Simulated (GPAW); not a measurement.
# Energy-loss spectra of Li at finite momentum

What would EELS show for Li at finite q?

Calculated with GPAW 26.7.0; DFT, PBE, plane-wave PAW (GPAW data sets), scalar-relativistic, RPA, finite momentum transfer.

**1. Set-up**

It takes space group Im-3m (No. 229, cubic). Conventional cell: a = 3.509 Å, b = 3.509 Å, c = 3.509 Å, α = 90.00°, β = 90.00°, γ = 90.00°. Nearest to Li lie 8 Li at 3.04 Å.

**2. Ground state**

First the ground state: is it a metal or has it a gap?

This step: DFT, PBE, plane-wave PAW (GPAW data sets), scalar-relativistic, ground state (GPAW 26.7.0).

gs.py

```python
from ase import Atoms
from ase.dft.bandgap import bandgap
from gpaw import GPAW, PW, FermiDirac

atoms = Atoms(['Li'],
              cell=[[-1.754650000000, 1.754650000000, 1.754650000000],
                    [1.754650000000, -1.754650000000, 1.754650000000],
                    [1.754650000000, 1.754650000000, -1.754650000000]],
              scaled_positions=[[0.000000000000, 0.000000000000, 0.000000000000]],
              pbc=[True, True, True])
atoms.calc = GPAW(mode=PW(450), xc='PBE', kpts={'size': (9, 9, 9), 'gamma': True},
                  occupations=FermiDirac(0.05), maxiter=150, txt='gs.txt')
print('energy (eV)', atoms.get_potential_energy())
print('Fermi level (eV)', atoms.calc.get_fermi_level())
print('valence electrons', atoms.calc.get_number_of_electrons())
print('gap (eV)', bandgap(atoms.calc, output=None)[0])
print('direct gap (eV)', bandgap(atoms.calc, direct=True, output=None)[0])
atoms.calc.write('gs.gpw')
```

Command:

```sh
$ OMP_NUM_THREADS=1 python gs.py
```

Numbers of over 12 decimals in the logs are rounded to 6 here.

Log:

```text
__  _  _
 | _ |_)|_||  |
 |__||  | ||/\| - 26.7.0

Versions:
  Python: 3.12.14
  ASE:    3.29.0
  Numpy:  2.5.5
  Scipy:  1.18.1
  Libxc:  7.0.0

Input parameters:
  mode=PW(ecut=450.000000),
  kpts=MonkhorstPack(size=(9, 9, 9), gamma=True),
  maxiter=150,
  occupations=Occupations(name='fermi-dirac', width=0.05, fixmagmom=False),
  xc=XC(name='PBE')

Diagonalizing LCAO Hamiltonian
Converting LCAO to pw mode

       Li
[...]
Fermi level: 0.164
Eigenvalues  # (at kpt = [0.000, 0.000, 0.000])
| band index |      eig [eV] | occ [0-2] |
|          0 |        -3.302 |     2.000 |
|          1 |        14.244 |     0.000 |
|          2 |        14.244 |     0.000 |
|          3 |        14.244 |     0.000 |

No gap
No difference between direct/indirect transitions

--- standard output ---
energy (eV) -1.900257
Fermi level (eV) 0.164005
valence electrons 1.0
gap (eV) 0.0
direct gap (eV) 0.0
[key lines of the parts left out:]
Converged in 7 steps
Free energy:      -1.902818
dipole moment: (-1.009878, -1.009878, -1.009878)  # |e|*Ang
```

It took 1.7 s on 1 thread of Arm Neoverse V2, shared host; peak memory 0.11 GiB.

Numbers from this step:

```
energy       : -1.900 eV
Fermi energy : 0.1640 eV
electrons    : 1
```

There are states at the Fermi level within the smearing, so the occupations stay smeared.

**3. Bands for the response**

The response needs many more empty bands than the density does.

This step: DFT, PBE, plane-wave PAW (GPAW data sets), scalar-relativistic, bands at fixed density (GPAW 26.7.0).

nscf.py

```python
from ase.dft.bandgap import bandgap
from gpaw import GPAW, FermiDirac

calc = GPAW('gs.gpw').fixed_density(kpts={'size': (20, 20, 20), 'gamma': True}, nbands=21, convergence={'bands': 15},
                                    occupations=FermiDirac(0.05), txt='nscf.txt')
print('gap (eV)', bandgap(calc, output=None)[0])
print('direct gap (eV)', bandgap(calc, direct=True, output=None)[0])
print('top band over the Fermi level (eV)', min(calc.get_eigenvalues(kpt=k)[14] for k in range(len(calc.get_ibz_k_points()))) - calc.get_fermi_level())
calc.write('full.gpw', mode='all')
```

Command:

```sh
$ OMP_NUM_THREADS=1 python nscf.py
```

Log:

```text
Diagonalizing LCAO Hamiltonian
Converting LCAO to pw mode
convergence criteria:
- Maximum integral of absolute [eigenst]ate change: 4e-08 eV^2 / valence electron
maximum number of iterations: 150

SCF iterations
|iter     |      energy | eigst |  dens |
|iter:   1||             | +4.22 |       |
|iter:   2||             | +2.34 |       |
|iter:   3||             | -0.54 |       |
[...]
|iter:   7||             | -6.53 |       |
|iter:   8||             | -7.26 |       |
|iter:   9||             | -7.81c|       |
SCF steps: 9
  __  _  _
 | _ |_)|_||  |
 |__||  | ||/\| - 26.7.0

Versions:
  Python: 3.12.14
  ASE:    3.29.0
  Numpy:  2.5.5
  Scipy:  1.18.1
  Libxc:  7.0.0

Input parameters:
  mode=PW(ecut=450.000000),
  convergence={'bands': 15},
  gpts=array([15, 15, 15]),
  kpts=MonkhorstPack(size=(20, 20, 20), gamma=True),
  maxiter=150,
  nbands=21,
  occupations=Occupations(name='fermi-dirac', width=0.05, fixmagmom=False),
  parallel={},
  xc=XC(name='PBE')

--- standard output ---
gap (eV) 0.0
direct gap (eV) 0.0
top band over the Fermi level (eV) 29.045333
```

The job ended after 25 s (1 thread; peak memory 0.17 GiB).

**4. Loss at finite momentum**

The inverse dielectric function at finite momentum is what electrons and inelastic X-rays measure.

This step: DFT, PBE, plane-wave PAW (GPAW data sets), scalar-relativistic, RPA, finite momentum transfer (GPAW 26.7.0).

eels.py

```python
import numpy as np
from gpaw.response.df import DielectricFunction

df = DielectricFunction('full.gpw', frequencies={'type': 'nonlinear', 'domega0': 0.03, 'omega2': 8},
                        ecut=50,
                        eta=0.1,
                        nbands=15,
                        txt='df.txt')
for i, q_c in enumerate([[0.0500000000, 0.0000000000, 0.0000000000], [0.1000000000, 0.0000000000, 0.0000000000], [0.2000000000, 0.0000000000, 0.0000000000], [0.3500000000, 0.0000000000, 0.0000000000], [0.5000000000, 0.0000000000, 0.0000000000]]):
    df.get_eels_spectrum(xc='RPA', q_c=np.array(q_c), filename=f'eels_{i}.csv')
```

Command:

```sh
$ OMP_NUM_THREADS=1 python eels.py
```

Log:

```text
Using integrator: PointIntegrator
NonLinearFrequencyDescriptor(from 0.000 to 52.646 eV, 472 points)
Nonperiodic BCs:  [False False False]
Using integrator: PointIntegrator
NonLinearFrequencyDescriptor(from 0.000 to 52.646 eV, 472 points)
Nonperiodic BCs:  [False False False]
Using integrator: PointIntegrator

Calculating chi0 body with:
    Ground state adapter containing:
    Number of spins: 1
    Number of kpoints: 8000
    Number of irreducible kpoints: 256
    Number of completely occupied states: 0
    Number of partially occupied states: 1

    Linear response parametrization:
    q_c: [0.05, 0.0, 0.0]
    Number of frequency points: 472
    Planewave cutoff: 50.0
    Number of bands: 15
    Number of planewaves: 17
    Broadening (eta): 0.1

Integrating chi0 body.

Symmetries of q_c:
    Direct symmetries (Uq -> q): 4
    Indirect symmetries (TUq -> q): 0
In total 4 allowed symmetries.

2210 groups of equivalent kpoints. 72.375% reduction.

Integral kind: spectral function
```

Elapsed: 31 s, on 1 thread; peak memory 0.15 GiB.

Numbers from this step:

| Quantity | Value |
| --- | --- |
| centre of weight of the strongest loss peak in the window | 7.176 eV |

The loss function −Im 1/ε(q,E) has structure finer than the step of the table below, so its rows give means over 1 eV, whole bins alone (the curve runs from 0 to 28.9 eV). Peaks (eV: height): q = 0.13 Å⁻¹ 6.8: 3.27, 7.5: 3.12; q = 0.25 Å⁻¹ 6.8: 3.09, 7.5: 3.21; q = 0.51 Å⁻¹ 7.6: 3.72; q = 0.89 Å⁻¹ 9.6: 3.27; q = 1.27 Å⁻¹ 5.0: 0.802, 13.3: 1.38.

The momentum lies along (0.00, 0.71, 0.71); shown as far as the bands summed reach, 29 eV. Loss function −Im 1/ε(q,E) against energy loss; means over each step:

| energy loss (eV) | q = 0.13 Å⁻¹ | q = 0.25 Å⁻¹ | q = 0.51 Å⁻¹ | q = 0.89 Å⁻¹ | q = 1.27 Å⁻¹ |
| --- | --- | --- | --- | --- | --- |
| 1 | 0.00558 | 0.0138 | 0.0415 | 0.0640 | 0.0647 |
| 2 | 0.0136 | 0.0154 | 0.0599 | 0.111 | 0.114 |
| 3 | 0.102 | 0.182 | 0.175 | 0.147 | 0.151 |
| 4 | 0.350 | 0.226 | 0.331 | 0.259 | 0.207 |
| 5 | 0.722 | 0.524 | 0.231 | 0.579 | 0.514 |
| 6 | 1.58 | 1.57 | 0.736 | 0.432 | 0.318 |
| 7 | 2.85 | 2.76 | 2.18 | 0.535 | 0.361 |
| 8 | 2.13 | 2.23 | 2.92 | 0.835 | 0.452 |
| 9 | 1.21 | 1.24 | 1.40 | 1.68 | 0.530 |
| 10 | 0.731 | 0.752 | 0.799 | 2.35 | 0.636 |
| 11 | 0.476 | 0.491 | 0.507 | 0.835 | 0.764 |
| 12 | 0.358 | 0.362 | 0.384 | 0.490 | 0.929 |
| 13 | 0.280 | 0.285 | 0.296 | 0.372 | 1.16 |
| 14 | 0.202 | 0.204 | 0.229 | 0.296 | 0.790 |
| 15 | 0.134 | 0.140 | 0.154 | 0.175 | 0.220 |
| 16 | 0.0879 | 0.0890 | 0.0945 | 0.0682 | 0.172 |
| 17 | 0.0549 | 0.0572 | 0.0543 | 0.0673 | 0.182 |
| 18 | 0.0391 | 0.0391 | 0.0435 | 0.0567 | 0.135 |
| 19 | 0.0403 | 0.0409 | 0.0427 | 0.0553 | 0.0938 |
| 20 | 0.0225 | 0.0253 | 0.0336 | 0.0439 | 0.0715 |
| 21 | 0.0203 | 0.0203 | 0.0239 | 0.0372 | 0.0547 |
| 22 | 0.0158 | 0.0149 | 0.0174 | 0.0334 | 0.0454 |
| 23 | 0.0108 | 0.0128 | 0.0150 | 0.0278 | 0.0394 |
| 24 | 0.0109 | 0.0109 | 0.0167 | 0.0257 | 0.0358 |
| 25 | 0.0101 | 0.0115 | 0.0139 | 0.0265 | 0.0333 |
| 26 | 0.00920 | 0.00898 | 0.0117 | 0.0225 | 0.0291 |
| 27 | 0.00802 | 0.00822 | 0.0108 | 0.0165 | 0.0272 |
| 28 | 0.00632 | 0.00782 | 0.0104 | 0.0151 | 0.0260 |

**5. Loss with ALDA**

The adiabatic LDA kernel adds short-range exchange and correlation to the response; in crystals it binds no excitons.

This step: DFT, PBE, plane-wave PAW (GPAW data sets), scalar-relativistic, linear-response TDDFT with the ALDA kernel, finite momentum transfer (GPAW 26.7.0).

eels.py

```python
import numpy as np
from gpaw.response.df import DielectricFunction

df = DielectricFunction('full.gpw', frequencies={'type': 'nonlinear', 'domega0': 0.03, 'omega2': 8},
                        ecut=50,
                        eta=0.1,
                        nbands=15,
                        txt='df.txt')
for i, q_c in enumerate([[0.2500000000, 0.0000000000, 0.0000000000], [0.5000000000, 0.0000000000, 0.0000000000]]):
    df.get_eels_spectrum(xc='ALDA', q_c=np.array(q_c), filename=f'eels_{i}.csv')
```

Command:

```sh
$ OMP_NUM_THREADS=1 python eels.py
```

Log:

```text
Using integrator: PointIntegrator
NonLinearFrequencyDescriptor(from 0.000 to 52.646 eV, 472 points)
Nonperiodic BCs:  [False False False]
Using integrator: PointIntegrator
NonLinearFrequencyDescriptor(from 0.000 to 52.646 eV, 472 points)
Nonperiodic BCs:  [False False False]
Using integrator: PointIntegrator

Calculating chi0 body with:
    Ground state adapter containing:
    Number of spins: 1
    Number of kpoints: 8000
    Number of irreducible kpoints: 256
    Number of completely occupied states: 0
    Number of partially occupied states: 1

    Linear response parametrization:
    q_c: [0.25, 0.0, 0.0]
    Number of frequency points: 472
    Planewave cutoff: 50.0
    Number of bands: 15
    Number of planewaves: 15
    Broadening (eta): 0.1

Integrating chi0 body.

Symmetries of q_c:
    Direct symmetries (Uq -> q): 4
    Indirect symmetries (TUq -> q): 0
In total 4 allowed symmetries.

2210 groups of equivalent kpoints. 72.375% reduction.

Integral kind: spectral function
```

The job ended after 12 s (1 thread; peak memory 0.16 GiB).

Read-outs, printed or worked out from the files:

* centre of weight of the strongest loss peak in the window: 7.949 eV

The loss function −Im 1/ε(q,E) has structure finer than the step of the table below, so its rows give means over 1 eV, whole bins alone (the curve runs from 0 to 28.9 eV). Peaks (eV: height): q = 0.63 Å⁻¹ 7.7: 3.93; q = 1.27 Å⁻¹ 4.9: 1.12, 11.3: 1.05, 11.8: 1.17, 12.3: 1.13, 12.7: 1.18.

The momentum lies along (0.00, 0.71, 0.71); shown as far as the bands summed reach, 29 eV. Loss function −Im 1/ε(q,E) against energy loss; means over each step:

| energy loss (eV) | q = 0.63 Å⁻¹ | q = 1.27 Å⁻¹ |
| --- | --- | --- |
| 1 | 0.0602 | 0.108 |
| 2 | 0.102 | 0.183 |
| 3 | 0.184 | 0.241 |
| 4 | 0.457 | 0.369 |
| 5 | 0.388 | 0.729 |
| 6 | 0.568 | 0.387 |
| 7 | 1.45 | 0.505 |
| 8 | 3.27 | 0.630 |
| 9 | 1.73 | 0.718 |
| 10 | 0.809 | 0.841 |
| 11 | 0.489 | 0.941 |
| 12 | 0.377 | 1.04 |
| 13 | 0.276 | 0.951 |
| 14 | 0.202 | 0.371 |
| 15 | 0.128 | 0.158 |
| 16 | 0.0769 | 0.145 |
| 17 | 0.0486 | 0.159 |
| 18 | 0.0466 | 0.118 |
| 19 | 0.0388 | 0.0844 |
| 20 | 0.0362 | 0.0648 |
| 21 | 0.0244 | 0.0500 |
| 22 | 0.0207 | 0.0419 |
| 23 | 0.0183 | 0.0367 |
| 24 | 0.0198 | 0.0338 |
| 25 | 0.0170 | 0.0316 |
| 26 | 0.0131 | 0.0278 |
| 27 | 0.0115 | 0.0243 |
| 28 | 0.0111 | 0.0245 |

**6. Summary of results**

| Quantity | Value |
| --- | --- |
| centre of weight of the strongest loss peak in the window (loss at finite momentum, q = 0.13 per Å) | 7.18 eV |
| centre of weight of the strongest loss peak in the window (loss with ALDA, q = 0.63 per Å) | 7.95 eV |

**Reading.** At q = 0.13 Å⁻¹ the loss function has distinct maxima near 6.7 eV and 7.5 eV. Heights and fine structure depend on the k-mesh and the broadening typed. The window ends at 29 eV, and stronger loss can lie above it. 

[Machine, clock and banner lines and Python warnings are left out of the logs.]

[Logs are printed without paths, hosts, clocks, repeated set-up lines and the standing remarks that a program may print on its own settings, such as how far it seeks lower states.]

[Hosts, paths, dates, database ids (printed as entryN), source tags and the programs' standing remarks are cut or masked in the printed files.]
